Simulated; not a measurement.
Records of electronic-structure calculations. Some values are withheld and marked by numbers in brackets.

```cif
data_zno
_symmetry_space_group_name_H-M 'P 1'
_symmetry_Int_Tables_number 1
_cell_length_a 3.2493
_cell_length_b 5.2057
_cell_length_c 17.7520
_cell_angle_alpha 90.000
_cell_angle_beta 90.000
_cell_angle_gamma 90.000
_cell_volume 300.27
loop_
_atom_site_label
_atom_site_type_symbol
_atom_site_fract_x
_atom_site_fract_y
_atom_site_fract_z
_atom_site_occupancy
Zn1 Zn 0.75000 0.97365 0.57797 1
O2 O 0.75000 0.63143 0.60636 1
Zn3 Zn 0.25000 0.50292 0.56734 1
O4 O 0.25000 0.13399 0.54865 1
O5 O 0.25000 0.63399 0.45135 1
Zn6 Zn 0.25000 0.00292 0.43266 1
Zn7 Zn 0.75000 0.47365 0.42203 1
O8 O 0.75000 0.13143 0.39364 1
_calc_subject 'Angle-resolved view of the (100) face of wurtzite ZnO (8-atom slab)'
_calc_method 'DFT, PBEsol, plane-wave PAW, scalar-relativistic; PAW set soft_1'
_calc_program 'unnamed code'
_calc_settings_of_one_run 'cutoff 420 eV, 8×6×1 k-mesh, Fermi-Dirac occupations, smearing width 0.02 eV, photon energies (21.2, 40.8, 600, 1486.7, 8047.8) eV, gaussian fwhm 0.3 eV, lorentzian fwhm at zero 0.05 eV, lorentzian slope 0.08 eV per eV, sample temperature 77 K, light linear, analyser angle 10 deg from the beam (unpolarised) or the polarisation (linear), emission gaussian fwhm 0.8 eV, emission angle 60 deg from the normal, DOS method Gaussian, spectral half width 0.1 eV, supercell matrix ([1, 0, 0], [0, 1, 0], [0, 0, 1]), primitive lattice ([3.249308, 0.0, 0.0], [0.0, 5.205709, 0.0], [0.0, 0.0, 17.751978]) Å, paw, PAW set soft 1'
_calc_cost '2 runs, 88 s in all on 4 threads of Arm Neoverse N1, shared host (the runs of this entry)'
_calc_notes 'The program’s warnings: xc potential rough in thin density. These regions are too coarse for a count of the upper face’s surface states. The affinity uses the Kohn–Sham gap, which is too small, so the true affinity is lower and the true ionisation potential usually higher.'
_calc_ionisation_potential '[1]'
_calc_electron_affinity_kohn_sham '4.55 eV'
_calc_zn_3d_centre_of_the_filled_part_above_minus_10_ev_from_the_plotted_curve_layer_3 '-4.54 eV'
_calc_zn_3d_centre_of_the_filled_part_above_minus_10_ev_from_the_plotted_curve_layer_1 '-5.18 eV'
```

Fill in the bracketed values.

[1] ionisation potential (ZnO): 5.87 eV. The valence top of the (100) face of wurtzite ZnO (8-atom slab) lies 5.87 eV below the vacuum and the lowest empty level 4.55 eV.

[Logs are printed without paths, hosts, clocks, repeated set-up lines and the standing remarks that a program may print on its own settings, such as how far it seeks lower states.]

[Hosts, paths, dates, database ids (printed as entryN), source tags and the programs' standing remarks are cut or masked in the printed files.]

[Maps of the electrostatic potential energy from the program leave out the sawtooth potential of an applied field or a dipole correction, so their vacuum need not be flat; work functions include it.]
